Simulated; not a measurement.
# Charge state 0 of Cl_O in SnO2 (P4_2/mnm), part 2 of 2

Aim: the structure, spin and electronic states of Cl_O in SnO2 (P4_2/mnm) with charge 0. The model is a cell of 72 host atoms with 1 O taken out and 1 Cl put in.

Plane-wave PAW DFT, r2SCAN; relaxation and single points of a defect supercell.

So far: The structure; Relaxation, r2SCAN.

## Step 3: Levels and charges at this geometry

Level of this step: plane-wave PAW DFT, r2SCAN; single point of a neutral defect supercell on the structure relaxed with r2SCAN; PAW set soft_1.

Defect states can disperse in a cell of this size, so the energy is taken again at a 2×2×2 shifted mesh, on the relaxed structure. This run also reports how far each state near the gap is spread, and the spin density at the nuclei.

The sampling is now a 2×2×2 shifted mesh.

q0_M1.point/input.yaml reads:

```yaml
crystal:
  checkpoint: "../q0_M1.relax.run"
  host: checkpoint
basis:
  ecutwfc: 500
  xc_grid: 2
hamiltonian:
  xc: r2scan
  pseudopotentials: { kind: paw, paw: { folder: soft_1 } }
kpoints:
  mp_grid: { grid: [2, 2, 2], shift: [0.5, 0.5, 0.5] }
magnetization:
  spin_polarized: true
  initial_magnetization: 1
  spin_locking: { lock_magnetization: hard }
scf:
  occupations: { method: fermi_dirac, width: 0.01 }
  max_iter: 100
output:
  forces: true
  eigenvalues: true
  charged_corrections:
    epsilon: [4.6, 4.6, 4.91]
    static_epsilon: [13.48, 13.48, 10.42]
    defect_position: [0.402971, 0.597029, 0.5]
  eigenstates: { localisation: true }
  populations: true
  efg: {}
checkpoint:
  read: "../q0_M1.relax.run"
  write: "../q0_M1.point.run"
  compress: false
  write_wavefunctions: false
  write_every: 100000
```

The run is started by

```bash
dft run input.yaml --threads 4 --pin off --max-ram 15073MiB --backend cpu --events-out ev --progress --plain --runs-dir out
```

Numbers of over 12 decimals in the logs are rounded to 6 here.

Output:

```text
[...]
crystal.checkpoint: the structure is that of <dir>, a `relax` run, at its step 6: its result, under r2scan at a charge of 0 e; 72 atoms read, 0 with a starting moment; crystal.structure_sha256 for this input is
Sn: output.efg is read without spin–orbit coupling, which moves field gradients at and beside such atoms by some per cent and up to a factor of two; PAW files take it under magnetization.noncollinear and magnetization.spin_orbit
[...]
Crystal: 72 atoms, lattice volume = 869.415 Å³
Basis set: ecut = 500 eV, 22119 PW (Γ), exchange–correlation on 144×144×144 points (8 copies of the dense FFT grid, shifted against one another)
Bands: 385, of which v1, the nominal top of the filled ones, is band 313 counted from 1 (312 counted from 0)
Symmetry: 1 space group operations
[...]
k-points: 4 of 8 (time reversal used)
[...]
Stability of the state it starts from, as read at its close in the collinear treatment: not read, because the mixer in use, unlike msr1, does not test its closes by its own steps (another_mixer); its run was given moments
Starting moments: Σ|m| = 1 μB on 72 of 72 sites; this step starts from the density that it was given
[...]
SCF iter   8: F=-172743.807938 eV  HF=-172743.807938 eV  |F-HF|=2.59e-8  |Δ(HF+E_count)|=   1.01e-8  Δρ=1.11e-6 (↑1.02e-6 ↓1.11e-6)  dr2=1.95e-8  dr2_τ=3.01e-10  dr2_m=1.48e-10  M=1.000 μB ∫|m|=1.057 μB  ethr=9.85e-12  ⟨swp⟩=3.0  Hψ=6800  notcnv=0
SCF 1 converged in 8 iterations: F = -172743.807938 eV  dr2 = 1.95e-8
[...]
this state was not tested for a lower state beside it, because the mixer in use, unlike msr1, does not test its closes by its own steps (another_mixer; see scf.mixing.algorithm and scf.lower_state_search)
SCF converged after 8 iterations
Magnetization: 1.0000 μB (313.0000 up, 312.0000 down)
Absolute magnetization: 1.0384 μB (∫|ρ↑−ρ↓|, with the PAW one-centre terms)
[...]
Per-site moments (μB) at R_I (Å): [(0.00696734, 0.847655), (0.00641263, 0.842050), (0.00829225, 0.848808), [... 69 left out ...]
Free energy (F): -172743.807938 eV
[...]
Internal energy: -172743.807938 eV  (E = F + TS)
E sigma→0 (E₀):  -172743.807938 eV
Fermi energy:    11.944918 (↑ 12.660825, ↓ 10.455508) eV
[...]
--- Forces (eV/Å), atoms counted from 1 ---
  atom   1  Sn    -0.00603819     0.00034000    -0.01304957
  atom   2  Sn    -0.00393507     0.00551688     0.00177117
  [... 9 atoms left out ...]
  atom  12  O     -0.00594944    -0.00585718    -0.00731772
  [... 5 atoms left out ...]
  atom  18  O     -0.01163463    -0.00332974    -0.02753628
  [... 6 atoms left out ...]
  atom  25  Sn    -0.00666785    -0.00233058    -0.00225844
  [... 2 atoms left out ...]
  atom  28  Cl    -0.00859062     0.00775884    -0.00298234
  [... 6 atoms left out ...]
  atom  35  O      0.00940853     0.00876870     0.01032984
  [... 9 atoms left out ...]
  atom  45  O      0.00182070    -0.00306934    -0.00012496
  [... 16 atoms left out ...]
  atom  62  Sn    -0.00509552    -0.00743014    -0.00801269
  [... 2 atoms left out ...]
  atom  65  O      0.00291874     0.01307108     0.02689619
  [... 2 atoms left out ...]
  atom  68  Sn     0.00128557     0.00407165     0.00668351
  [... 2 atoms left out ...]
  atom  71  O      0.00977563     0.01075534     0.01148429
  [... 1 atom left out ...]
  max |Σ_I F_I| component: 1.40e-3 eV/Å
--- PAW observables at the nuclei: V_zz in 10²¹ V/m², potentials from the cell's mean, atoms counted from 1 ---
  [... 22 lines on atoms farther from the defect left out ...]
  atom  12  O  V_zz =   -10.635861   η = 0.2593   by run symmetry: allowed
            electrostatic potential = -627.182432 V   contact ρ = 2155.863148 e/Å³   contact ρ_s (e/Å³): all electrons +0.502756, valence +0.491353
  [... 10 lines on atoms farther from the defect left out ...]
  atom  18  O  V_zz =   -10.632426   η = 0.2571   by run symmetry: allowed
[...]
atom  25  Sn V_zz =    +6.804424   η = 0.2438   by run symmetry: allowed
[...]
atom  28  Cl V_zz =   -14.015313   η = 0.3614   by run symmetry: allowed
[...]
atom  35  O  V_zz =   -10.530838   η = 0.0937   by run symmetry: allowed
[...]
atom  45  O  V_zz =   -11.030288   η = 0.2963   by run symmetry: allowed
[...]
atom  62  Sn V_zz =    +8.306653   η = 0.2877   by run symmetry: allowed
[...]
atom  65  O  V_zz =   -10.650101   η = 0.2547   by run symmetry: allowed
[...]
atom  68  Sn V_zz =    +8.323145   η = 0.2900   by run symmetry: allowed
[...]
atom  71  O  V_zz =   -10.654131   η = 0.2574   by run symmetry: allowed
[...]
--- Band table (eV; the first three rows and the last of 8) ---
[...]
[... further k-points left out ...]
--- Löwdin populations: 72 sites ---
  site symbol       q [e]    m [muB]
     0     Sn     12.1637     0.0227
     1     Sn     12.1483     0.0215
  [... 9 atoms left out ...]
    11      O      6.8668     0.0084
  [... 5 atoms left out ...]
    17      O      6.8669     0.0084
  [... 6 atoms left out ...]
    24     Sn     12.2212     0.0314
  [... 2 atoms left out ...]
    27     Cl      7.1087     0.0068
  [... 6 atoms left out ...]
    34      O      6.8664     0.0087
  [... 9 atoms left out ...]
    44      O      6.8559     0.0097
  [... 16 atoms left out ...]
    61     Sn     12.2285     0.0334
  [... 2 atoms left out ...]
    64      O      6.8672     0.0084
  [... 2 atoms left out ...]
    67     Sn     12.2285     0.0334
  [... 2 atoms left out ...]
    70      O      6.8672     0.0084
  [... 1 atom left out ...]
  spilling = 0.005067 (of n_electrons = 625.000000)
```

It took 7.7 min on 4 threads of Intel Xeon Platinum 8259CL at 2.50GHz (Skylake/Cascade Lake), shared host; peak memory 8.1 GiB; 27 min of CPU time.

In the SCF lines HF is the Harris–Foulkes energy and dr2 the Hartree energy of the density residual, in eV; the loop may stop once dr2 is under the threshold and the program's other checks hold. Hψ counts applications of the Hamiltonian.

Under r2SCAN at a 2×2×2 shifted mesh the largest force component on this structure is 0.03 eV/Å.

From eigenstates.tsv, first k-point; energies on the run's zero. The participation number counts the atoms that a state is spread over, of 72; bands count from 0.

```
spin  band  energy (eV)  occupation  participation  largest share on  share
down   306        8.516        1.00           30.4               O33   0.06
down   307        8.520        1.00           36.4                O3   0.05
down   308        8.608        1.00           33.0               O57   0.06
down   309        8.622        1.00           31.2               O70   0.07
down   310        8.635        1.00           24.9               O16   0.08
down   311        8.938        1.00           43.7               O58   0.03
down   312       11.967        0.00           68.6              Sn25   0.02
down   313       13.458        0.00           45.7              Sn62   0.05
down   314       13.537        0.00           49.6              Sn25   0.04
down   315       13.677        0.00           64.2              Sn68   0.03
down   316       14.202        0.00           56.9              Sn25   0.04
  up   307        8.502        1.00           36.5                O3   0.05
  up   308        8.590        1.00           33.1               O57   0.06
  up   309        8.604        1.00           31.3               O70   0.07
  up   310        8.617        1.00           24.8               O16   0.08
  up   311        8.920        1.00           43.7               O58   0.03
  up   312       11.917        1.00           68.5              Sn25   0.02
  up   313       13.408        0.00           45.4              Sn62   0.06
  up   314       13.492        0.00           49.6              Sn25   0.04
  up   315       13.630        0.00           63.8              Sn68   0.03
  up   316       14.155        0.00           56.7              Sn25   0.04
  up   317       14.318        0.00           25.7              Sn62   0.10
```

Under r2SCAN at the first k-point of a 2×2×2 shifted mesh, the highest filled state is spin up, spread over 69 of 72 atoms, and the lowest empty one, 0.05 eV above it, is spin down, spread over 69 of 72 atoms.

Valence electrons by atom (Löwdin), nearest atoms first, with the excess over far atoms of the same element, which can also hold differences between inequivalent host sites (the log counts sites from 0):

```
atom  distance from the centre (Å)  electrons  excess
Cl28                          0.08      7.109       -
Sn68                          2.35     12.228   0.074
Sn62                          2.35     12.228   0.074
Sn25                          2.42     12.221   0.067
 O45                          2.66      6.856  -0.010
 O71                          2.94      6.867   0.001
 O12                          2.94      6.867   0.001
 O18                          2.94      6.867   0.001
```

The atoms' spheres hold 0.58 of the 1 μB, none over 0.02 μB.

Isotropic hyperfine couplings from the contact spin densities (Fermi contact term with core polarisation, no dipolar part), the largest:

```
atom  isotope  distance from the centre (Å)  contact spin density (e/Å³)  A (MHz)
Sn68    119Sn                          2.35                         7.26  -1803.2
Sn62    119Sn                          2.35                         7.26  -1802.3
Sn25    119Sn                          2.42                         6.74  -1674.7
Sn61    119Sn                          3.60                         6.24  -1550.9
 Sn7    119Sn                          3.61                         6.22  -1543.7
Sn31    119Sn                          3.78                         6.04  -1500.4
Sn19    119Sn                          3.79                         6.04  -1499.3
Sn44    119Sn                          4.26                         5.26  -1306.6
Sn50    119Sn                          4.25                         5.26  -1306.4
Sn32    119Sn                          4.26                         5.23  -1299.4
```

From the caveats of place-levels on the r2SCAN run of this state at a 2×2×2 shifted mesh, each cut to its opening words:

- charge 0 (1 μB): a band-filling correction moves a carrier to the host's band edge, which changes its energy by -0.866 eV
- charge 0 (1 μB): its displacements don't fall off away from the defect: farther atoms stand 0.064 Å off the host's places
- charge 0 (1 μB): flagged: stability check not made

## Step 4: Summary of results

```json
{
 "charge": "0",
 "total moment": "1.00 μB, locked in the input",
 "energy gained in the first finished relaxation of this state as set up": "6.68 eV, from the randomly displaced start",
 "largest displacement from the ideal sites": "0.37 Å",
 "neighbours of Cl28": "Sn 2.35, Sn 2.40, Sn 2.40, O 2.73, O 2.91, O 2.91, O 2.93, O 2.93, O 2.96, O 2.97 Å",
 "move of Cl28 off its site": "0.09 Å",
 "highest filled state at the first k-point": "spin up, spread over 69 of 72 atoms",
 "lowest empty state at the first k-point": "0.05 eV above it, spin down, spread over 69 of 72 atoms"
}
```

**Reading.** At charge 0 the cell relaxes by 6.68 eV from its start (a figure that depends in part on that start) in its first finished relaxation; after the last one (r2SCAN) atoms stand up to 0.37 Å from the ideal sites; at the first k-point the highest filled state is spread over 69 of 72 atoms and the lowest empty one lies 0.05 eV above it. place-levels (r2SCAN) holds charge 0 at 1 μB, and puts (+1/0) at 1.81 eV (with band filling) (no change of the lowest state) and (0/−1) at 1.80 eV (with band filling) (no change of the lowest state) above the valence top, with a gap of 1.80 eV. The energy fell by 6.676 eV from the randomly displaced start; against the sites as typed, Sn25 ends farthest off, by 0.37 Å, once the mean shift is taken out. Under r2SCAN at a 2×2×2 shifted mesh, the place-levels run that reads this state adds a band-filling term of -0.87 eV, which it does where it finds carriers beyond a band edge of the host. Under r2SCAN the spin or a carrier reads as spread out; as far as it is, those hyperfine couplings shrink as the cell grows and aren't those of a centre alone. Limits: r2SCAN makes the gap too small and tends to spread out bound carriers; spin–orbit coupling, which can matter with heavy atoms, is left out.

[Logs are printed without paths, hosts, clocks, repeated set-up lines and the standing remarks that a program may print on its own settings, such as how far it seeks lower states.]

[Hosts, paths, dates, database ids (printed as entryN), source tags and the programs' standing remarks are cut or masked in the printed files.]

[A defect's name tells the site on which it was built; relaxed atoms can leave that site.]

[For some hosts the program warned that the k-mesh of the response run may be too coarse for force constants and the static dielectric constant; such warnings are not shown here.]
